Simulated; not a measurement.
## LaMg (Pm-3m): phonons along a line and the smearing

Wanted: frequencies of LaMg (Pm-3m) solved wavevector by wavevector at several smearings.

Program: an electronic-structure code. Level of theory: DFT PBEsol, scalar-relativistic, plane waves, PAW. Results are calculated unless marked as measured.

Report form: the programs' logs are mostly left out.

## (1) The starting structure

The structure is cubic, space group Pm-3m (No. 221). The conventional cell has a = 3.965 Å, b = 3.965 Å, c = 3.965 Å, α = 90.00°, β = 90.00°, γ = 90.00°. La has 8 Mg at 3.43 Å nearest. Nearest to Mg lie 8 La at 3.43 Å. Farther neighbours are not listed.

Structure file:

```cif
data_structure
_symmetry_space_group_name_H-M 'P 1'
_symmetry_Int_Tables_number 1
_cell_length_a 3.9650
_cell_length_b 3.9650
_cell_length_c 3.9650
_cell_angle_alpha 90.000
_cell_angle_beta 90.000
_cell_angle_gamma 90.000
_cell_volume 62.33
loop_
_atom_site_label
_atom_site_type_symbol
_atom_site_fract_x
_atom_site_fract_y
_atom_site_fract_z
_atom_site_occupancy
La1 La 0.50000 0.50000 0.50000 1
Mg2 Mg 0.00000 0.00000 0.00000 1
```

## (2) Relaxation

The structure is brought to rest under this functional.

File input.yaml:

```yaml
crystal:
  lattice:
    - [3.965, 0.0, 0.0]
    - [0.0, 3.965, 0.0]
    - [0.0, 0.0, 3.965]
  atoms:
    - { symbol: La, position: [0.5, 0.5, 0.5] }
    - { symbol: Mg, position: [0.0, 0.0, 0.0] }
kpoints:
  mp_grid: { grid: [8, 8, 8] }
hamiltonian:
  xc: pbesol
scf:
  occupations: { method: gaussian, width: 0.1 }
output:
  forces: true
  stress: true
  eigenvalues: true
relax:
  adjacent_minimum: "off"
  f_tol: 0.005
  max_steps: 80
  cell: { stress_tol: 0.05 }
```

On the command line:

```
> dft run input.yaml --threads 4 --pin off --max-ram 8192MiB --backend cpu --events-out ev --progress --plain --runs-dir out
```

The job ended after 2.9 s (4 threads of Arm Neoverse V1, shared host; peak memory 0.37 GiB; 9.8 s of CPU time).

Step by step:

```
step  energy less that of the first step (eV)  largest force component (eV/Å)  pressure (GPa)  volume (Å³)
   1                                   0.0000                          0.0000           -1.39        62.33
   2                                  -0.0110                          0.0000           -0.25        60.23
   3                                  -0.0113                          0.0000            0.01        59.79
   4                                  -0.0113                          0.0000            0.01        59.79
```

The log counts 1 steps on a newly chosen plane-wave basis, not all of them marked here; energy and pressure can jump at such steps.

```
conventional cell, symmetrised  before  after  change
                         a (Å)   3.965  3.910  -1.4 %
                         b (Å)   3.965  3.910  -1.4 %
                         c (Å)   3.965  3.910  -1.4 %
              volume (Å³/atom)   31.17  29.89  -4.1 %
```

Final coordinates:

```xyz
2
Lattice="3.9103 0.0000 0.0000 0.0000 3.9103 0.0000 0.0000 0.0000 3.9103" Properties=species:S:1:pos:R:3 pbc="T T T"
La    1.9551    1.9551    1.9551
Mg    0.0000    0.0000    0.0000
```

This step gave:

```yaml
pressure: 0.01347 GPa
volume_per_atom: 29.89 Å³
metallic_on_mesh: yes
gap_on_the_k_mesh: 0 eV
```

The largest force is now zero by symmetry and the largest stress component 0.013 GPa, small enough for phonons.

## (3) Wavevectors along a line: Fermi–Dirac smearing of 0.1 eV

The smearing blurs the Fermi surface that screens the phonons; a Fermi–Dirac width is an electronic temperature.

File input.yaml:

```yaml
crystal:
  lattice:
    - [3.9102643575, 0.0, 0.0]
    - [0.0, 3.9102643575, 0.0]
    - [0.0, 0.0, 3.9102643575]
  atoms:
    - { symbol: La, position: [0.5, 0.5, 0.5] }
    - { symbol: Mg, position: [0.0, 0.0, 0.0] }
kpoints:
  mp_grid: { grid: [12, 12, 12] }
hamiltonian:
  xc: pbesol
scf:
  occupations: { method: fermi_dirac, width: 0.1 }
output:
  eigenvalues: true
phonons:
  method: dfpt
  qpoints:
    - [0, 0, 0]
    - [0.0, 0.083333333, 0.0]
    - [0.0, 0.166666667, 0.0]
    - [0.0, 0.25, 0.0]
    - [0.0, 0.333333333, 0.0]
    - [0.0, 0.416666667, 0.0]
    - [0.0, 0.5, 0.0]
```

It took 4.6 min on 4 threads; peak memory 1.6 GiB.

Each wavevector solved by linear response. Frequency against |q| along the line:

```
|q| along the line (Å⁻¹)  mode 1 (cm⁻¹)  mode 2 (cm⁻¹)  mode 3 (cm⁻¹)  mode 4 (cm⁻¹)  mode 5 = mode 6 (cm⁻¹)
                   0.000              0              0              0            203                     203
                   0.134           20.6           20.6           22.6            202                     203
                   0.268           40.1           40.1           43.1            197                     202
                   0.402           57.6           57.6           58.8            190                     200
                   0.536           69.6           72.0           72.0            180                     198
                   0.669           77.7           81.8           81.8            171                     195
                   0.803           81.0           85.4           85.4            168                     195
```

## (4) Wavevectors along a line: Fermi–Dirac smearing of 0.25 eV

Each wavevector is solved by itself, so no interpolation smooths a dip of the branch.

input.yaml, as its differences from that of step 3:

```diff
@@ -13,3 +13,3 @@
 scf:
-  occupations: { method: fermi_dirac, width: 0.1 }
+  occupations: { method: fermi_dirac, width: 0.25 }
 output:
```

Wider smearing eases the sum over k-points of a metal but moves the result away from its zero-temperature value.

Wall time 6.8 min (4 threads); peak memory 2.2 GiB; 27 min of CPU time.

Each wavevector solved by linear response. Frequency against |q| along the line:

```
|q| along the line (Å⁻¹)  mode 1 = mode 2 (cm⁻¹)  mode 3 (cm⁻¹)  mode 4 (cm⁻¹)  mode 5 = mode 6 (cm⁻¹)
                   0.000                       0              0            203                     203
                   0.134                    19.9           21.9            201                     202
                   0.268                    38.8           42.1            196                     201
                   0.402                    55.6           58.9            188                     199
                   0.536                    69.4           72.2            179                     197
                   0.669                    78.7           81.8            171                     195
                   0.803                    82.0           85.6            168                     194
```

Against step 3 (now smearing width 0.25 eV), the free energy moves by -87.1 meV an atom.

## (5) Phonons along a line: Fermi–Dirac smearing of 0.04 eV

input.yaml, as its differences from that of step 4:

```diff
@@ -13,3 +13,3 @@
 scf:
-  occupations: { method: fermi_dirac, width: 0.25 }
+  occupations: { method: fermi_dirac, width: 0.04 }
 output:
```

Narrower smearing comes nearer the zero-temperature value but asks more of the mesh.

The job ended after 4.5 min (4 threads; peak memory 1.5 GiB).

Each wavevector solved by linear response. Table of frequency by |q| along the line:

```
|q| along the line (Å⁻¹)  mode 1 (cm⁻¹)  mode 2 (cm⁻¹)  mode 3 (cm⁻¹)  mode 4 (cm⁻¹)  mode 5 = mode 6 (cm⁻¹)
                   0.000              0              0              0            204                     204
                   0.134           20.8           20.8           22.6            202                     203
                   0.268           40.5           40.5           43.0            199                     202
                   0.402           58.2           58.2           58.2            191                     200
                   0.536           66.5           72.5           72.5            180                     198
                   0.669           74.5           81.9           81.9            170                     196
                   0.803           78.2           85.1           85.1            165                     195
```

Against step 3 (now smearing width 0.04 eV), the free energy moves by +13.4 meV an atom.

## (6) Phonons along a line: Methfessel–Paxton smearing of 0.2 eV

The smearing blurs the Fermi surface that screens the phonons; a Methfessel–Paxton width blurs it less than a thermal one.

input.yaml, as its differences from that of step 5:

```diff
@@ -13,3 +13,3 @@
 scf:
-  occupations: { method: fermi_dirac, width: 0.04 }
+  occupations: { method: methfessel_paxton, width: 0.2 }
 output:
```

Elapsed: 4.4 min, on 4 threads; peak memory 1.6 GiB; 17 min of CPU time.

Each wavevector solved by linear response. Frequency against |q| along the line:

```
|q| along the line (Å⁻¹)  mode 1 (cm⁻¹)  mode 2 (cm⁻¹)  mode 3 (cm⁻¹)  mode 4 (cm⁻¹)  mode 5 = mode 6 (cm⁻¹)
                   0.000              0              0              0            204                     204
                   0.134           20.9           20.9           22.9            203                     203
                   0.268           40.7           40.7           43.5            199                     202
                   0.402           58.5           58.5           58.6            192                     200
                   0.536           67.8           72.9           72.9            181                     198
                   0.669           75.5           82.5           82.5            171                     196
                   0.803           78.9           85.9           85.9            167                     195
```

Against step 3 (now occupations Methfessel-Paxton and smearing width 0.2 eV), the free energy moves by +15.8 meV an atom.

## (7) The lowest branch at each setting

Table of lowest frequency by |q| along the line:

```
|q| along the line (Å⁻¹)  fermi dirac 0.1 eV, k 12x12x12 (cm⁻¹)  fermi dirac 0.25 eV, k 12x12x12 (cm⁻¹)  fermi dirac 0.04 eV, k 12x12x12 (cm⁻¹)  methfessel paxton 0.2 eV, k 12x12x12 (cm⁻¹)
                   0.000                                      0                                       0                                       0                                            0
                   0.134                                   20.6                                    19.9                                    20.8                                         20.9
                   0.268                                   40.1                                    38.8                                    40.5                                         40.7
                   0.402                                   57.6                                    55.6                                    58.2                                         58.5
                   0.536                                   69.6                                    69.4                                    66.5                                         67.8
                   0.669                                   77.7                                    78.7                                    74.5                                         75.5
                   0.803                                   81.0                                    82.0                                    78.2                                         78.9
```

## (8) Summary of results

```json
{
 "phonon run of the rows without a label of their own": "PBEsol, k 12×12×12",
 "lowest branch at the last solved point, Fermi–Dirac 0.1 eV": "81.0 cm⁻¹ at |q| = 0.803 Å⁻¹",
 "lowest branch at the last solved point, Fermi–Dirac 0.25 eV": "82.0 cm⁻¹ at |q| = 0.803 Å⁻¹",
 "lowest branch at the last solved point, Fermi–Dirac 0.04 eV": "78.2 cm⁻¹ at |q| = 0.803 Å⁻¹",
 "lowest branch at the last solved point, Methfessel–Paxton 0.2 eV": "78.9 cm⁻¹ at |q| = 0.803 Å⁻¹"
}
```

What this shows: No branch softens by more than 4 % of the top frequency as the smearing narrows, so no anomaly that hangs on the smearing shows at these points. The line holds 7 wavevectors, so a narrow dip between them would be missed. Between Fermi–Dirac 0.25 eV and Fermi–Dirac 0.04 eV the largest change, with modes counted by rank of frequency, is in mode 1 at |q| = 0.669 Å⁻¹, from 78.7 to 74.5 cm⁻¹. Where branches cross, a count by rank can hide a softening. At the narrowest width the k mesh may not resolve the Fermi surface, so part of the change can be mesh noise.

[Logs are printed without paths, hosts, clocks, repeated set-up lines and the standing remarks that a program may print on its own settings, such as how far it seeks lower states.]

[Hosts, paths, dates, database ids (printed as entryN), source tags and the programs' standing remarks are cut or masked in the printed files.]
